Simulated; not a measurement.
**G0W0 on several functionals: CaTiO3 (I4/mcm)**

How much of the starting functional survives in the G0W0 gap of CaTiO3 (I4/mcm)?

Calculated with an electronic-structure code; G0W0 on several functionals, plane waves, PAW.

## Step 1: Starting point

Symmetry: I4/mcm, No. 140, tetragonal system. Conventional cell: a = 5.498 Å, b = 5.498 Å, c = 7.783 Å, α = 90.00°, β = 90.00°, γ = 90.00°. Ca has 12 O at 2.63 to 2.87 Å nearest. Nearest to Ti lie 6 O at 1.95 Å. O has 2 Ti at 1.95 Å and 4 Ca at 2.75 Å nearest. Nearest to O lie 2 Ti at 1.95 Å and 4 Ca at 2.63 to 2.87 Å. Farther neighbours and most contacts between anions are not listed.

The cell and positions come from the Crystallography Open Database and are kept as given unless a step says otherwise. The default PAW set here is soft_2. Its files were made with PBE.

## Step 2: G0W0 on LDA

Now the one-shot GW correction: screening in the RPA, then the self-energy of the levels asked for.

This step: G0W0 on LDA, plane waves, PAW.

Contents of input.yaml:

```yaml
crystal:
  lattice:
    - [-2.7492, 2.7492, 3.8914]
    - [2.7492, -2.7492, 3.8914]
    - [2.7492, 2.7492, -3.8914]
  atoms:
    - { symbol: Ca, position: [0.75, 0.25, 0.5] }
    - { symbol: Ca, position: [0.25, 0.75, 0.5] }
    - { symbol: Ti, position: [0.0, 0.0, 0.0] }
    - { symbol: Ti, position: [0.5, 0.5, 0.0] }
    - { symbol: O, position: [0.25, 0.25, 0.0] }
    - { symbol: O, position: [0.75, 0.75, 0.0] }
    - { symbol: O, position: [0.7284, 0.2284, 0.9568] }
    - { symbol: O, position: [0.2284, 0.2716, 0.5] }
    - { symbol: O, position: [0.2716, 0.7716, 0.0432] }
    - { symbol: O, position: [0.7716, 0.7284, 0.5] }
kpoints:
  mp_grid: { grid: [4, 4, 4] }
hamiltonian:
  xc: lda
scf:
  occupations: { method: fixed }
gw:
  n_empty_bands: 755
  ecut_chi: 200.0
  qp_bands: [v3, c3]
  qp_kpoints: band_edges
  screening: { model: contour_deformation }
```

Run with:

```sh
> dft run input.yaml --threads 3 --pin off --max-ram 64512MiB --backend cuda --events-out ev --progress --plain --runs-dir out --devices 1 --max-vram 24GiB  # rebuilt from the run's record
```

Numbers of over 12 decimals in the logs are rounded to 6 here.

The program printed:

```text
GPUs: using 1 of 1 available (devices: 1).
Engine: dft, x86_64-unknown-linux-gnu
Pseudopotentials: kind: paw
Pseudopotential: Ca, paw, valence charge 10, recommended cutoff 420 eV (normal), Ca.paw
Pseudopotential: Ti, paw, valence charge 12, recommended cutoff 420 eV (normal), Ti.paw
Pseudopotential: O, paw, valence charge 6, recommended cutoff 420 eV (normal), O.paw
Functional definition: SPW92
  exchange = slater_x
  correlation = pw_c
device memory: the entry about to start is reckoned to put 2.7 GiB on a device that reports 67.1 GiB free (of which the cap on the GPU budget leaves the run 24.0 GiB)
GPU FFT provider: cuFFT
GPU libraries: cuBLAS 13.8.2, cuFFT 12.4.0, cuSOLVER 12.3.4
Crystal: 10 atoms, lattice volume = 117.646 Å³
Basis set: ecut = 420 eV, 2277 PW (Γ)
Bands: 50, of which v1, the nominal top of the filled ones, is band 40 counted from 1 (39 counted from 0)
Symmetry: 16 space group operations
Space group: I4/mcm (ITA 140), of the structure as read, at distance tolerance 4.9e-5 Å
k-points: 13 of 64
Non-local potential: Ca, projectors of the file, l = 0: 3, l = 1: 2, l = 2: 2
Non-local potential: Ti, projectors of the file, l = 0: 3, l = 1: 2, l = 2: 3, l = 3: 1
Non-local potential: O, projectors of the file, l = 0: 2, l = 1: 2, l = 2: 1
PAW form: soft (Blöchl's): semilocal exchange-correlation on the pseudo side does not see the compensation charge
PAW frozen core: Ca, regenerated for the run's functional, and the local potential with it (the file was generated under x = pbe(κ = 0.804, μ = 0.219515), c = pbe(β = 0.066725))
PAW frozen core: Ti, regenerated for the run's functional, and the local potential with it (the file was generated under x = pbe(κ = 0.804, μ = 0.219515), c = pbe(β = 0.066725))
PAW frozen core: O, regenerated for the run's functional, and the local potential with it (the file was generated under x = pbe(κ = 0.804, μ = 0.219515), c = pbe(β = 0.066725))
PAW one-centre angular grid: Ca, 110 points (default); XC on 64 Gauss nodes
PAW one-centre angular grid: Ti, 590 points (default); XC on 64 Gauss nodes
PAW one-centre angular grid: O, 110 points (default); XC on 64 Gauss nodes
Initial density: superposition of atomic densities (neutral atoms: chi_scale 0, normalization atom), corrected by the library's trained network
Initial wavefunctions: pseudopotential atomic-orbital guess
GPU buffer pool allocated for 64000 grid points (all kernels)
GPU transforms: local potential and band sums: pruned to the plane-wave sphere, on 40×40×40
Functional: x = slater, c = lda
SCF iter   1: F=—  HF=-11794.517467 eV  |F-HF|=—  |Δ(HF+E_count)|=         —  Δρ=2.01e-2  dr2=4.54e-1  ethr=1.77e-3  ⟨swp⟩=4.3  Hψ=2353  notcnv=0  defer=78
preconditioner: auto → Resta (q_TF=auto, 2.558 Å⁻¹)  ε∞=5.2  [insulator: Δε(μ)=1.603 eV  Ē_g=12.903 eV  n_scr=26 (ndim 8)  ℏωp=26.5 eV  f_vac=0.001  ε∞_Penn≈5.2]
SCF iter   2: F=—  HF=-11794.440208 eV  |F-HF|=—  |Δ(HF+E_count)|=   7.73e-2  Δρ=1.04e-2  dr2=9.96e-2  ethr=5.67e-4  ⟨swp⟩=2.1  Hψ=1068  notcnv=0  defer=88
SCF iter   3: F=—  HF=-11794.420199 eV  |F-HF|=—  |Δ(HF+E_count)|=   2.00e-2  Δρ=3.04e-3  dr2=7.99e-3  ethr=1.25e-4  ⟨swp⟩=2.8  Hψ=895  notcnv=0  defer=97
SCF iter   4: F=—  HF=-11794.417984 eV  |F-HF|=—  |Δ(HF+E_count)|=   2.22e-3  Δρ=7.62e-4  dr2=4.81e-4  ethr=9.98e-6  ⟨swp⟩=2.3  Hψ=956  notcnv=0  defer=102
SCF iter   5: F=—  HF=-11794.417906 eV  |F-HF|=—  |Δ(HF+E_count)|=   7.81e-5  Δρ=1.01e-4  dr2=1.21e-5  ethr=6.01e-7  ⟨swp⟩=2.5  Hψ=1063  notcnv=0  defer=69
SCF iter   6: F=—  HF=-11794.417908 eV  |F-HF|=—  |Δ(HF+E_count)|=   2.68e-6  Δρ=5.65e-5  dr2=3.09e-6  ethr=1.51e-8  ⟨swp⟩=2.0  Hψ=885  notcnv=0  defer=52
SCF iter   7: F=—  HF=-11794.417908 eV  |F-HF|=—  |Δ(HF+E_count)|=   2.56e-7  Δρ=3.43e-5  dr2=1.16e-6  ethr=3.86e-9  ⟨swp⟩=2.0  Hψ=911  notcnv=0  defer=52
SCF iter   8: F=-11794.417908 eV  HF=-11794.417908 eV  |F-HF|=4.80e-8  |Δ(HF+E_count)|=   2.11e-7  Δρ=8.11e-6  dr2=6.93e-8  ethr=1.25e-10  ⟨swp⟩=12.3  Hψ=3086  notcnv=0
SCF 1 converged in 8 iterations: F = -11794.417908 eV  dr2 = 6.93e-8
  greatest PAW one-centre occupation: 0.999 electrons in one spin orbital (limit 2), on the Ti atom at site 2 (counted from 0), in its partial waves of l = 0
device memory: the entry about to start is reckoned to put 3.4 GiB on a device that reports 68.0 GiB free (of which the cap on the GPU budget leaves the run 24.0 GiB)
NSCF: frozen V_eff on 13 k-points
the band table was solved once the SCF had ended and its energy, with any forces and stress, was formed, with the checks that follow a solve (2527 applications of the Hamiltonian). They found nothing against the state; the energy, forces and stress were not computed again (output.eigenvalues in the input reference)
device memory: the entry about to start is reckoned to put 5.5 GiB on a device that reports 68.0 GiB free (of which the cap on the GPU budget leaves the run 24.0 GiB)
NSCF: frozen V_eff on 13 k-points
G₀W₀ screening: q 1/13
[... further progress lines ...]
device memory: the entry about to start is reckoned to put 0.8 GiB on a device that reports 71.1 GiB free (of which the cap on the GPU budget leaves the run 24.0 GiB)
NSCF: frozen V_eff on 1 k-points
device memory: the entry about to start is reckoned to put 0.8 GiB on a device that reports 71.1 GiB free (of which the cap on the GPU budget leaves the run 24.0 GiB)
NSCF: frozen V_eff on 1 k-points
SCF converged after 8 iterations
Free energy (F): -11794.417908 eV
Harris-Foulkes:  -11794.417908 eV  (|F-HF|=4.80e-8)
Internal energy: -11794.417908 eV  (E = F + TS)
E sigma→0 (E₀):  -11794.417908 eV
Fermi energy:    8.580790 eV
--- Per-component energies (eV) ---
  E_band       = -601.730447
  E_kinetic    = 2141.711913
  E_local      = -4965.291616  (includes V_loc(G=0)·N_el)
  E_nonlocal   = 443.411798
  E_hartree    = 1806.010181
  E_xc         = -902.942957
  E_vxc        = -1148.161924  (∫ρ·V_xc dr)
  E_paw        = -4506.203448  (= ΣΔE_a)
  E_vpaw       = -685.436565  (= ΣTr[D̂ρ^β])
  E_aug_tail   = 0.015251  (compensation charges beyond the density's cutoff)
  E_ewald      = -5812.928791
  E_core_change = 1.799761  (= ΣΔE_core)
  E_smearing   = -0.000000  (= −TS)
  E_closure    = -0.000000  (closes the sum)
  Σ components = -11794.417908   (vs F -11794.417908, Δ=0.00e0)
--- Band table (eV; the first three rows and the last of 13) ---
  k-point 0: bands = [... 36 lower, 8.1753, 8.4555, 8.5808, 8.5808, 10.4410, 10.4410, 10.4471, 12.6974, ... 6 higher]
  k-point 1: bands = [... 36 lower, 7.9114, 7.9646, 7.9704, 8.5654, 10.5097, 11.4818, 11.5058, 12.5404, ... 6 higher]
  k-point 2: bands = [... 36 lower, 6.8943, 7.8759, 7.8907, 8.5274, 10.5910, 12.3128, 12.3258, 12.3304, ... 6 higher]
  k-point 12: bands = [... 36 lower, 6.8809, 7.9211, 7.9211, 8.4661, 10.6200, 12.2822, 12.2822, 12.4746, ... 6 higher]
--- G₀W₀: contour deformation, 7 samples at zero and on the imaginary axis and 1 off it, 64 q-points, 755 empty bands' worth ---
  eigenvalues of the whole cell's RPA ε∞ on this k-mesh (on a slab, of 1 + 4πα/V) = 6.3909, 6.3909, 6.4261; static W/v taken at q = 0 is 0.156186
  bands read: the sum over 795 bands ends inside a degenerate multiplet in 2 slots, whose members it reads at an even weight; the widest, k=5: bands 795 to 796 (counted from 1) at 1/2 each
  gw.qp_kpoints: band_edges: 12 of 13 stored k-points solved, in 1 pass; an edge of the gap read off the rows below is read off those points alone
    valence top: of the k-points left out ik 6 came nearest to being solved in a further pass, in band 40 (counted from 1, as in the quasiparticle table): it holds the edge there only if its correction is more favourable than any solved in that band by at least 0.507 eV; those differ by 0.041 eV
    conduction bottom: of the k-points left out ik 6 came nearest to being solved in a further pass, in band 41 (counted from 1, as in the quasiparticle table): it holds the edge there only if its correction is more favourable than any solved in that band by at least 0.976 eV; those differ by 0.071 eV
    ik  band        ε_KS         Σx   Σc(E_QP)       V_xc       Z   E_QP_lin       E_QP  E_QP is
     0    38      8.4555   -25.5245     4.3094   -20.8126  0.7108     8.0497     8.0531  root
     0    39      8.5808   -25.7241     4.2560   -21.0745  0.7116     8.1840     8.1872  root
     0    40      8.5808   -25.7241     4.2560   -21.0745  0.7116     8.1840     8.1872  root
     0    41     10.4410   -12.7605    -6.6294   -20.7402  0.7351    11.8305    11.7913  root
     0    42     10.4410   -12.7605    -6.6294   -20.7402  0.7351    11.8305    11.7913  root
     0    43     10.4471   -12.6321    -6.7289   -20.7288  0.7352    11.8557    11.8149  root
     1    38      7.9646   -26.0422     4.2226   -21.3985  0.7184     7.5398     7.5435  root
     1    39      7.9704   -25.9940     4.2017   -21.3735  0.7185     7.5481     7.5516  root
     1    40      8.5654   -25.7824     4.3316   -21.0482  0.7111     8.1595     8.1628  root
     1    41     10.5097   -12.7953    -6.8204   -20.9827  0.7323    11.9183    11.8767  root
     1    42     11.4818   -14.1636    -6.6960   -22.1413  0.7119    12.8064    12.7635  root
     1    43     11.5058   -14.2167    -6.7042   -22.2020  0.7110    12.8301    12.7869  root
     2    38      7.8759   -26.0057     4.2858   -21.2910  0.7175     7.4431     7.4469  root
     2    39      7.8907   -25.9809     4.2713   -21.2801  0.7177     7.4574     7.4612  root
     2    40      8.5274   -25.6876     4.3302   -20.9588  0.7108     8.1255     8.1288  root
     2    41     10.5910   -12.9658    -6.9769   -21.3180  0.7286    12.0096    11.9661  root
     2    42     12.3128   -14.8204    -7.4401   -23.5720  0.6891    13.6816    13.6244  root
     2    43     12.3258   -14.8250    -7.3319   -23.4354  0.6875    13.6594    13.6042  root
     3    38      8.2037   -25.3138     4.3327   -20.5686  0.7095     7.7874     7.7911  root
     3    39      8.2064   -25.2607     4.3277   -20.5235  0.7091     7.7931     7.7969  root
     3    40      8.3876   -25.6124     4.3504   -20.8473  0.7096     7.9693     7.9730  root
     3    41     10.9582   -13.1996    -6.7620   -21.2917  0.7252    12.3301    12.2882  root
     3    42     11.0502   -13.4416    -6.6581   -21.4119  0.7230    12.4033    12.3624  root
     3    43     11.0660   -13.4949    -6.6645   -21.4717  0.7223    12.4193    12.3783  root
[...]
11    42     11.5801   -14.2301    -6.9877   -22.5197  0.7068    12.9288    12.8820  root
    11    43     12.2952   -14.3577    -7.3947   -23.0544  0.6908    13.6537    13.5972  root
    12    38      7.9211   -25.9597     4.2705   -21.2629  0.7173     7.4911     7.4949  root
    12    39      7.9211   -25.9597     4.2705   -21.2629  0.7173     7.4911     7.4949  root
    12    40      8.4661   -25.6536     4.3540   -20.8938  0.7101     8.0568     8.0603  root
    12    41     10.6200   -13.0016    -6.9913   -21.3685  0.7279    12.0393    11.9956  root
    12    42     12.2822   -14.8371    -7.3094   -23.4230  0.6880    13.6128    13.5587  root
    12    43     12.2822   -14.8371    -7.3094   -23.4230  0.6880    13.6128    13.5587  root
```

It took 28 s on 1 × NVIDIA H100 80GB HBM3 (shared by 3 runs) with 3 threads of AMD EPYC 7R13 (Zen 3), shared host; peak memory 2.7 GiB; 53 s of CPU time.

Numbers from this step:

- bands summed: 795
- RPA ε∞ on this mesh (eigenvalues): 6.391, 6.391, 6.426
- plane waves in the screening matrix: 749
- q-points in the mesh: 64
- G0W0 gap on the mesh: 3.604 eV
- k of the valence top: 0, 0, 0
- k of the conduction bottom: 0, 0, 0
- starting gap on the mesh: 1.860 eV
- Z at the valence top: 0.7116
- Z at the conduction bottom: 0.7351
- least direct G0W0 gap on the computed points: 3.604 eV

The gap on the mesh goes from 1.86 eV to 3.60 eV, a correction of +1.74 eV. Between the two edge states, bare exchange in place of the xc potential would open the gap by 12.63 eV, and correlation takes back 10.89 eV.

(Part 1 of 2 ends here.)

[Paths, hosts, dates, memory and timing lines, banners, echoed tables and standing remarks are left out of the program output.]

[Logs are printed without paths, hosts, clocks, repeated set-up lines and the standing remarks that a program may print on its own settings, such as how far it seeks lower states.]

[Runs of the session that timed out or met a known fault of the program may be left out.]

[Cells called generated may have been cut or substituted from an entry of the Crystallography Open Database or the Materials Project.]

[Hosts, paths, dates, database ids (printed as entryN), source tags and the programs' standing remarks are cut or masked in the printed files.]
